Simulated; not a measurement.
# V_O (site 1) (0) in a 56-atom cell of NbPO5 (P4/nmm)

Wanted: the geometry of V_O (site 1) at charge 0 in NbPO5 (P4/nmm), and the states that it brings. We take a cell of 56 host atoms with 1 O taken out.

Program: an electronic-structure code. Level of theory: plane-wave PAW DFT, PBEsol; relaxation and single points of a defect supercell. Results are calculated unless marked as measured.

### Step 1. Set-up

The cell holds 55 atoms: 8 Nb, 8 P and 39 O. Cell: a = 9.119 Å, b = 9.119 Å, c = 8.146 Å, α = 90.0°, β = 90.0°, γ = 90.0°. It derives from NbPO5 (space group P4/nmm). Nearest the centre at fractional (0.598, 0.402, 0.642): P34 at 1.54 Å, Nb30 at 1.98 Å, O37 at 2.50 Å, O40 at 2.50 Å, O54 at 2.52 Å, O53 at 2.78 Å, O51 at 2.78 Å, O16 at 2.82 Å.

Structure file:

```xyz
55
Lattice="6.4483 6.4483 0.0000 -6.4483 6.4483 0.0000 0.0000 0.0000 8.1461" Properties=species:S:1:pos:R:3 pbc="T T T"
Nb   -3.2242    6.4483    0.9018
Nb    3.2242    6.4483    0.9018
Nb    0.0000    3.2242    3.1712
Nb    0.0000    9.6725    3.1712
P     0.0000    0.0000    2.0365
P     0.0000    6.4483    2.0365
P    -3.2242    3.2242    2.0365
P     3.2242    3.2242    2.0365
O     0.0000    5.1904    2.9175
O     0.0000   11.6387    2.9175
O     0.0000    1.2580    2.9175
O     0.0000    7.7063    2.9175
O     0.0000    3.2242    0.8671
O     0.0000    9.6725    0.8671
O    -3.2242    6.4483    3.2059
O     3.2242    6.4483    3.2059
O    -1.9662    3.2242    2.9175
O    -1.9662    9.6725    2.9175
O     1.9662    3.2242    2.9175
O     1.9662    9.6725    2.9175
O    -5.1904    6.4483    1.1555
O     1.2580    6.4483    1.1555
O    -3.2242    8.4145    1.1555
O     3.2242    8.4145    1.1555
O    -3.2242    4.4821    1.1555
O     3.2242    4.4821    1.1555
O    -1.2580    6.4483    1.1555
O     5.1904    6.4483    1.1555
Nb   -3.2242    6.4483    4.9749
Nb    3.2242    6.4483    4.9749
Nb    0.0000    3.2242    7.2442
Nb    0.0000    9.6725    7.2442
P     0.0000    0.0000    6.1096
P     0.0000    6.4483    6.1096
P    -3.2242    3.2242    6.1096
P     3.2242    3.2242    6.1096
O     0.0000    5.1904    6.9906
O     0.0000   11.6387    6.9906
O     0.0000    1.2580    6.9906
O     0.0000    7.7063    6.9906
O     0.0000    3.2242    4.9402
O     0.0000    9.6725    4.9402
O    -3.2242    6.4483    7.2789
O     3.2242    6.4483    7.2789
O    -1.9662    3.2242    6.9906
O    -1.9662    9.6725    6.9906
O     1.9662    3.2242    6.9906
O     1.9662    9.6725    6.9906
O    -5.1904    6.4483    5.2285
O    -3.2242    8.4145    5.2285
O     3.2242    8.4145    5.2285
O    -3.2242    4.4821    5.2285
O     3.2242    4.4821    5.2285
O    -1.2580    6.4483    5.2285
O     5.1904    6.4483    5.2285
```

The host's dielectric constants go in as inputs: (4.22, 4.22, 4.06) for the electrons alone, (14.19, 14.19, 7.81) with the ions, computed on the host (DFPT, PBEsol).

The cell's shortest repeat is 8.1 Å.

### Step 2. Relaxing the atoms, PBEsol

Random displacements of about 0.05 Å break the site symmetry at the start, so that the relaxation can reach a distorted minimum if there is one. Forces are taken at the zone centre alone.

Input file q0.relax/input.yaml:

```yaml
crystal:
  lattice:
    - [6.44834413, 6.44834413, 0.0]
    - [-6.44834413, 6.44834413, 0.0]
    - [0.0, 0.0, 4.0730385]
  atoms:
    - { symbol: Nb, position: [0.25, 0.75, 0.22141406] }
    - { symbol: Nb, position: [0.75, 0.25, 0.22141406] }
    - { symbol: Nb, position: [0.25, 0.25, 0.77858594] }
    - { symbol: Nb, position: [0.75, 0.75, 0.77858594] }
    - { symbol: P, position: [0.0, 0.0, 0.5] }
    - { symbol: P, position: [0.5, 0.5, 0.5] }
    - { symbol: P, position: [0.0, 0.5, 0.5] }
    - { symbol: P, position: [0.5, 0.0, 0.5] }
    - { symbol: O, position: [0.40245817, 0.40245817, 0.7163047] }
    - { symbol: O, position: [0.90245817, 0.90245817, 0.7163047] }
    - { symbol: O, position: [0.09754183, 0.09754183, 0.7163047] }
    - { symbol: O, position: [0.59754183, 0.59754183, 0.7163047] }
    - { symbol: O, position: [0.25, 0.25, 0.21289873] }
    - { symbol: O, position: [0.75, 0.75, 0.21289873] }
    - { symbol: O, position: [0.25, 0.75, 0.78710127] }
    - { symbol: O, position: [0.75, 0.25, 0.78710127] }
    - { symbol: O, position: [0.09754183, 0.40245817, 0.7163047] }
    - { symbol: O, position: [0.59754183, 0.90245817, 0.7163047] }
    - { symbol: O, position: [0.40245817, 0.09754183, 0.7163047] }
    - { symbol: O, position: [0.90245817, 0.59754183, 0.7163047] }
    - { symbol: O, position: [0.09754183, 0.90245817, 0.2836953] }
    - { symbol: O, position: [0.59754183, 0.40245817, 0.2836953] }
    - { symbol: O, position: [0.40245817, 0.90245817, 0.2836953] }
    - { symbol: O, position: [0.90245817, 0.40245817, 0.2836953] }
    - { symbol: O, position: [0.09754183, 0.59754183, 0.2836953] }
    - { symbol: O, position: [0.59754183, 0.09754183, 0.2836953] }
    - { symbol: O, position: [0.40245817, 0.59754183, 0.2836953] }
    - { symbol: O, position: [0.90245817, 0.09754183, 0.2836953] }
  supercell: [1, 1, 2]
  defects: [{ vacancy: 49 }]
basis:
  ecutwfc: 420
  xc_grid: 2
hamiltonian:
  xc: pbesol
kpoints:
  mp_grid: { grid: [1, 1, 1] }
scf:
  occupations: { method: fixed }
  max_iter: 80
output:
  forces: true
  charged_corrections: { epsilon: [4.22, 4.22, 4.06], static_epsilon: [14.19, 14.19, 7.81] }
relax:
  f_tol: 0.02
  max_steps: 80
  random_displacement: { amplitude: 0.05, seed: 8120 }
checkpoint:
  write: "../q0.relax.run"
  compress: false
  write_wavefunctions: true
  write_every: 100000
```

Started as:

```console
dft run input.yaml --threads 4 --pin off --max-ram 6594MiB --backend cpu --events-out ev --progress --plain --runs-dir out
```

Numbers of over 12 decimals in the logs are rounded to 6 here.

The program printed:

```text
[... repeated set-up lines and file paths are left out, and long positions are rounded to six places ...]
Engine: dft, aarch64-unknown-linux-gnu
Pseudopotentials: kind: paw
Pseudopotential: Nb, paw, valence charge 13, recommended cutoff 420 eV (normal), Nb.paw
Pseudopotential: P, paw, valence charge 5, recommended cutoff 420 eV (normal), P.paw
Pseudopotential: O, paw, valence charge 6, recommended cutoff 420 eV (normal), O.paw
Functional definition: PBEsol
  exchange = pbesol_x
  correlation = pbesol_c
Crystal: 55 atoms, lattice volume = 677.446 Å³
Basis set: ecut = 420 eV, 13311 PW (Γ), exchange–correlation on 128×128×120 points (8 copies of the dense FFT grid, shifted against one another)
Bands: 244, of which v1, the nominal top of the filled ones, is band 189 counted from 1 (188 counted from 0)
Symmetry: 1 space group operations
k-points: 1
Non-local potential: Nb, projectors of the file, l = 0: 3, l = 1: 2, l = 2: 2, l = 3: 1
Non-local potential: P, projectors of the file, l = 0: 2, l = 1: 2, l = 2: 2
Non-local potential: O, projectors of the file, l = 0: 2, l = 1: 2, l = 2: 1
PAW form: soft (Blöchl's): semilocal exchange-correlation on the pseudo side does not see the compensation charge
PAW frozen core: Nb, regenerated for the run's functional, and the local potential with it (the file was generated under x = pbe(κ = 0.804, μ = 0.219515), c = pbe(β = 0.066725))
PAW frozen core: P, regenerated for the run's functional, and the local potential with it (the file was generated under x = pbe(κ = 0.804, μ = 0.219515), c = pbe(β = 0.066725))
PAW frozen core: O, regenerated for the run's functional, and the local potential with it (the file was generated under x = pbe(κ = 0.804, μ = 0.219515), c = pbe(β = 0.066725))
PAW one-centre angular grid: Nb, 590 points (default); XC on 64 Gauss nodes
PAW one-centre angular grid: P, 110 points (default); XC on 64 Gauss nodes
PAW one-centre angular grid: O, 110 points (default); XC on 64 Gauss nodes
Initial density: superposition of atomic densities (neutral atoms: chi_scale 0, normalization atom), corrected by the library's trained network
Initial wavefunctions: pseudopotential atomic-orbital guess
Functional: x = pbesol(κ = 0.804, μ = 0.123457), c = pbesol(β = 0.046)
SCF iter   1: F=—  HF=-63790.515192 eV  |F-HF|=—  |Δ(HF+E_count)|=         —  Δρ=1.38e-2  dr2=1.05e0  ethr=1.77e-3  ⟨swp⟩=5.0  Hψ=842  notcnv=0  defer=46
preconditioner: auto → Resta (q_TF=auto, 2.475 Å⁻¹)  ε∞=4.6  [insulator: Δε(μ)=1.837 eV  Ē_g=13.265 eV  n_scr=162 (ndim 8)  ℏωp=25.3 eV  f_vac=0.075  ε∞_Penn≈4.6]
SCF iter   2: F=—  HF=-63790.274071 eV  |F-HF|=—  |Δ(HF+E_count)|=   2.41e-1  Δρ=3.85e-3  dr2=1.07e-1  ethr=2.79e-4  ⟨swp⟩=2.0  Hψ=381  notcnv=0  defer=53
SCF iter   3: F=—  HF=-63790.257452 eV  |F-HF|=—  |Δ(HF+E_count)|=   1.66e-2  Δρ=2.10e-3  dr2=2.65e-2  ethr=2.83e-5  ⟨swp⟩=3.0  Hψ=356  notcnv=0  defer=53
SCF iter   4: F=—  HF=-63790.255315 eV  |F-HF|=—  |Δ(HF+E_count)|=   2.14e-3  Δρ=1.26e-3  dr2=1.32e-2  ethr=7.00e-6  ⟨swp⟩=3.0  Hψ=357  notcnv=0  defer=53
SCF iter   5: F=—  HF=-63790.253164 eV  |F-HF|=—  |Δ(HF+E_count)|=   2.15e-3  Δρ=3.30e-4  dr2=1.15e-3  ethr=3.48e-6  ⟨swp⟩=3.0  Hψ=360  notcnv=0  defer=53
SCF iter   6: F=—  HF=-63790.254545 eV  |F-HF|=—  |Δ(HF+E_count)|=   1.38e-3  Δρ=2.66e-4  dr2=5.70e-4  ethr=3.04e-7  ⟨swp⟩=2.0  Hψ=377  notcnv=0  defer=50
SCF iter   7: F=—  HF=-63790.254510 eV  |F-HF|=—  |Δ(HF+E_count)|=   3.57e-5  Δρ=8.31e-5  dr2=5.05e-5  ethr=1.51e-7  ⟨swp⟩=3.0  Hψ=335  notcnv=0  defer=50
SCF iter   8: F=—  HF=-63790.254532 eV  |F-HF|=—  |Δ(HF+E_count)|=   2.20e-5  Δρ=5.45e-5  dr2=1.96e-5  ethr=2.65e-9  ⟨swp⟩=6.0  Hψ=862  notcnv=0
SCF iter   9: F=-63790.254534 eV  HF=-63790.254533 eV  |F-HF|=4.80e-7  |Δ(HF+E_count)|=   1.51e-6  Δρ=1.34e-5  dr2=1.33e-6  ethr=2.65e-9  ⟨swp⟩=5.0  Hψ=714  notcnv=0
SCF 1 converged in 9 iterations: F = -63790.254534 eV  dr2 = 1.33e-6
  greatest PAW one-centre occupation: 0.998 electrons in one spin orbital (limit 2), on the Nb atom at site 31 (counted from 0), in its partial waves of l = 0
relax step   1: F+E_penalty+E_count = -63790.25453374 eV  Δ(F+E_penalty+E_count) = +0.000e0 eV  max|allowed force component| = 4.079e0 eV/Å  Δτ_max = 0.0000 Å  (9 SCF iters, dr2 threshold 1.00e-5 eV, accepted)
[... the SCF cycles and remarks between the steps are left out from here to the last step ...]
relax step   2: F+E_penalty+E_count = -63791.98639189 eV  Δ(F+E_penalty+E_count) = -1.732e0 eV  max|allowed force component| = 2.339e0 eV/Å  Δτ_max = 0.1938 Å  (7 SCF iters, dr2 threshold 1.00e-4 eV, accepted)
relax step   3: F+E_penalty+E_count = -63792.64656860 eV  Δ(F+E_penalty+E_count) = -6.602e-1 eV  max|allowed force component| = 7.238e-1 eV/Å  Δτ_max = 0.1951 Å  (7 SCF iters, dr2 threshold 1.00e-4 eV, accepted)
relax step   4: F+E_penalty+E_count = -63792.73639590 eV  Δ(F+E_penalty+E_count) = -8.983e-2 eV  max|allowed force component| = 4.528e-1 eV/Å  Δτ_max = 0.0439 Å  (6 SCF iters, dr2 threshold 5.02e-5 eV, accepted)
relax step   5: F+E_penalty+E_count = -63792.78571040 eV  Δ(F+E_penalty+E_count) = -4.931e-2 eV  max|allowed force component| = 3.825e-1 eV/Å  Δτ_max = 0.0553 Å  (7 SCF iters, dr2 threshold 1.96e-5 eV, accepted)
relax step   6: F+E_penalty+E_count = -63792.79566340 eV  Δ(F+E_penalty+E_count) = -9.953e-3 eV  max|allowed force component| = 2.255e-1 eV/Å  Δτ_max = 0.0658 Å  (6 SCF iters, dr2 threshold 5.73e-5 eV, accepted)
relax step   7: F+E_penalty+E_count = -63792.81271727 eV  Δ(F+E_penalty+E_count) = -1.705e-2 eV  max|allowed force component| = 4.662e-2 eV/Å  Δτ_max = 0.0451 Å  (6 SCF iters, dr2 threshold 1.77e-5 eV, accepted)
relax step   8: F+E_penalty+E_count = -63792.81625791 eV  Δ(F+E_penalty+E_count) = -3.541e-3 eV  max|allowed force component| = 2.558e-2 eV/Å  Δτ_max = 0.0458 Å  (9 SCF iters, accepted)
relax step   9: F+E_penalty+E_count = -63792.81439349 eV  Δ(F+E_penalty+E_count) = +1.864e-3 eV  max|allowed force component| = 5.086e-2 eV/Å  Δτ_max = 0.0590 Å  (9 SCF iters, rejected (line search))
SCF iter   1: F=—  HF=-63792.818900 eV  |F-HF|=—  |Δ(HF+E_count)|=         —  Δρ=1.82e-3  dr2=1.20e-2  ethr=3.03e-5  ⟨swp⟩=6.0  Hψ=492  notcnv=0  defer=53
SCF iter   2: F=—  HF=-63792.816330 eV  |F-HF|=—  |Δ(HF+E_count)|=   2.57e-3  Δρ=9.63e-4  dr2=3.62e-3  ethr=3.17e-6  ⟨swp⟩=2.0  Hψ=370  notcnv=0  defer=53
SCF iter   3: F=—  HF=-63792.815850 eV  |F-HF|=—  |Δ(HF+E_count)|=   4.81e-4  Δρ=6.36e-4  dr2=2.56e-3  ethr=9.58e-7  ⟨swp⟩=3.0  Hψ=396  notcnv=0  defer=53
SCF iter   4: F=—  HF=-63792.815375 eV  |F-HF|=—  |Δ(HF+E_count)|=   4.75e-4  Δρ=1.06e-4  dr2=5.80e-5  ethr=6.76e-7  ⟨swp⟩=3.0  Hψ=348  notcnv=0  defer=53
SCF iter   5: F=—  HF=-63792.817165 eV  |F-HF|=—  |Δ(HF+E_count)|=   1.79e-3  Δρ=6.30e-5  dr2=2.61e-5  ethr=1.54e-8  ⟨swp⟩=3.0  Hψ=404  notcnv=0  defer=53
SCF iter   6: F=—  HF=-63792.817164 eV  |F-HF|=—  |Δ(HF+E_count)|=   7.06e-7  Δρ=2.43e-5  dr2=4.36e-6  ethr=6.90e-9  ⟨swp⟩=2.0  Hψ=325  notcnv=0  defer=52
SCF iter   7: F=—  HF=-63792.817165 eV  |F-HF|=—  |Δ(HF+E_count)|=   4.75e-7  Δρ=1.14e-5  dr2=9.33e-7  ethr=1.15e-9  ⟨swp⟩=3.0  Hψ=324  notcnv=0  defer=52
SCF iter   8: F=-63792.817165 eV  HF=-63792.817165 eV  |F-HF|=8.11e-8  |Δ(HF+E_count)|=   3.03e-7  Δρ=3.43e-6  dr2=9.74e-8  ethr=2.65e-11  ⟨swp⟩=4.0  Hψ=910  notcnv=0
SCF 10 converged in 8 iterations: F = -63792.817165 eV  dr2 = 9.74e-8
relax step  10: F+E_penalty+E_count = -63792.81716531 eV  Δ(F+E_penalty+E_count) = -9.074e-4 eV  max|allowed force component| = 5.700e-3 eV/Å  Δτ_max = 0.0272 Å  (8 SCF iters, accepted)
NSCF: frozen V_eff on 1 k-points
the band table was solved once a step of the walk had ended and its energy, with any forces and stress, was formed, with the checks that follow a solve (1140 applications of the Hamiltonian). They found nothing against the state; [...]
SCF converged after 8 iterations
Free energy (F): -63792.817165 eV
Harris-Foulkes:  -63792.817165 eV  (|F-HF|=8.11e-8)
Internal energy: -63792.817165 eV  (E = F + TS)
E sigma→0 (E₀):  -63792.817165 eV
Fermi energy:    6.086737 eV
--- Per-component energies (eV) ---
  E_band       = -2438.391960
  E_kinetic    = 10629.148507
  E_local      = -25699.818094  (includes V_loc(G=0)·N_el)
  E_nonlocal   = 3065.674400
  E_hartree    = 8861.524986
  E_xc         = -4724.687134
  E_vxc        = -5829.151602  (∫ρ·V_xc dr)
  E_paw        = -34519.506034  (= ΣΔE_a)
  E_vpaw       = -2327.391949  (= ΣTr[D̂ρ^β])
  E_aug_tail   = 0.096661  (compensation charges beyond the density's cutoff)
  E_ewald      = -21408.505126
  E_core_change = 3.254668  (= ΣΔE_core)
  E_smearing   = -0.000000  (= −TS)
  E_closure    = -0.000000  (closes the sum)
  Σ components = -63792.817165   (vs F -63792.817165, Δ=0.00e0)
--- Forces (eV/Å), atoms counted from 1 ---
  atom   1  Nb     0.00486719    -0.00132472    -0.00097096
  atom   2  Nb     0.00067760    -0.00018419    -0.00464553
  [... 9 atoms left out ...]
  atom  12  O      0.00113446    -0.00075920     0.00377015
  [... 3 atoms left out ...]
  atom  16  O      0.00250222     0.00154137     0.00441570
  [... 13 atoms left out ...]
  atom  30  Nb     0.00201252    -0.00161216    -0.00569915
  [... 3 atoms left out ...]
  atom  34  P      0.00436934    -0.00006322     0.00388510
  [... 2 atoms left out ...]
  atom  37  O     -0.00260169    -0.00276468    -0.00087410
  [... 2 atoms left out ...]
  atom  40  O     -0.00088522     0.00370621    -0.00052112
  [... 3 atoms left out ...]
  atom  44  O      0.00359926    -0.00037532     0.00274535
  [... 6 atoms left out ...]
  atom  51  O      0.00208490     0.00366894    -0.00071028
  [... 1 atom left out ...]
  atom  53  O      0.00030383    -0.00212294    -0.00028455
  atom  54  O     -0.00245886     0.00025294    -0.00082323
  [... 1 atom left out ...]
  max |Σ_I F_I| component: 2.85e-5 eV/Å
--- Band table (eV) ---
  k-point 0: bands = ["-49.3408", "-49.1666", "-49.1058", "-49.0491", [... 236 left out ...] "15.5766", "15.6291", "15.6631", "15.6844"]
--- Relaxed structure (10 steps of the walk, 9 accepted, 0 SCFs on fresh bases) ---
  F+E_penalty+E_count = -63792.81716531 eV   max|allowed force component| = 5.700e-3 eV/Å
  atoms:
    - { symbol: Nb, position: [0.251307, 0.747999, 0.108925] }
    - { symbol: Nb, position: [0.749236, 0.250103, 0.109857] }
    [... 9 atoms left out ...]
    - { symbol: O, position: [0.599269, 0.594614, 0.359499] }
    [... 3 atoms left out ...]
    - { symbol: O, position: [0.724454, 0.274810, 0.410009] }
    [... 13 atoms left out ...]
    - { symbol: Nb, position: [0.755295, 0.244382, 0.620804] }
    [... 3 atoms left out ...]
    - { symbol: P, position: [0.520299, 0.479266, 0.727535] }
    [... 2 atoms left out ...]
    - { symbol: O, position: [0.409399, 0.392288, 0.844345] }
    [... 2 atoms left out ...]
    - { symbol: O, position: [0.608122, 0.589239, 0.844750] }
    [... 3 atoms left out ...]
    - { symbol: O, position: [0.734161, 0.264996, 0.893270] }
    [... 6 atoms left out ...]
    - { symbol: O, position: [0.893976, 0.407616, 0.650201] }
    [... 1 atom left out ...]
    - { symbol: O, position: [0.593138, 0.104434, 0.650291] }
    - { symbol: O, position: [0.409245, 0.591508, 0.639024] }
    [... 1 atom left out ...]
```

It took 30 s on 4 threads of Arm Neoverse V2, shared host; peak memory 0.85 GiB.

Relaxation path:

```csv
step,energy less that of the first step (eV),largest force component (eV/Å)
1,0.0000,4.0788
2,-1.7319,2.3389
3,-2.3920,0.7238
4,-2.4819,0.4528
5,-2.5312,0.3825
6,-2.5411,0.2255
7,-2.5582,0.0466
8,-2.5617,0.0256
9,-2.5599,0.0509
10,-2.5626,0.0057
```

Relaxation step 9 was tried and not accepted.

The atoms that moved most (Å, from the sites as typed, ahead of the random displacement, the mean shift of all atoms taken out):

```csv
atom,dx,dy,dz,length
O16,-0.331,-0.002,0.139,0.359
P34,0.258,0.000,-0.178,0.314
O44,-0.205,-0.002,0.003,0.205
O40,0.116,0.018,-0.104,0.156
O37,0.104,-0.018,-0.107,0.151
O51,-0.094,-0.018,0.073,0.121
Nb29,0.115,-0.001,-0.009,0.115
O53,-0.079,0.019,0.074,0.110
```

The largest force component ends at 0.0057 eV/Å, within the tolerance of 0.02 eV/Å. The energy fell by 2.56 eV, counted from the randomly displaced start.

The atoms nearest to the centre after the run:

```csv
atom,distance (Å)
P34,1.214
Nb30,2.044
O40,2.375
O37,2.382
O54,2.433
O16,2.502
O51,2.705
O44,2.705
O53,2.719
```

(Part 1 of 2 ends here.)

[Logs are printed without paths, hosts, clocks, repeated set-up lines and the standing remarks that a program may print on its own settings, such as how far it seeks lower states.]

[Hosts, paths, dates, database ids (printed as entryN), source tags and the programs' standing remarks are cut or masked in the printed files.]

[A defect's name tells the site on which it was built; relaxed atoms can leave that site.]

[For some hosts the program warned that the k-mesh of the response run may be too coarse for force constants and the static dielectric constant; such warnings are not shown here.]
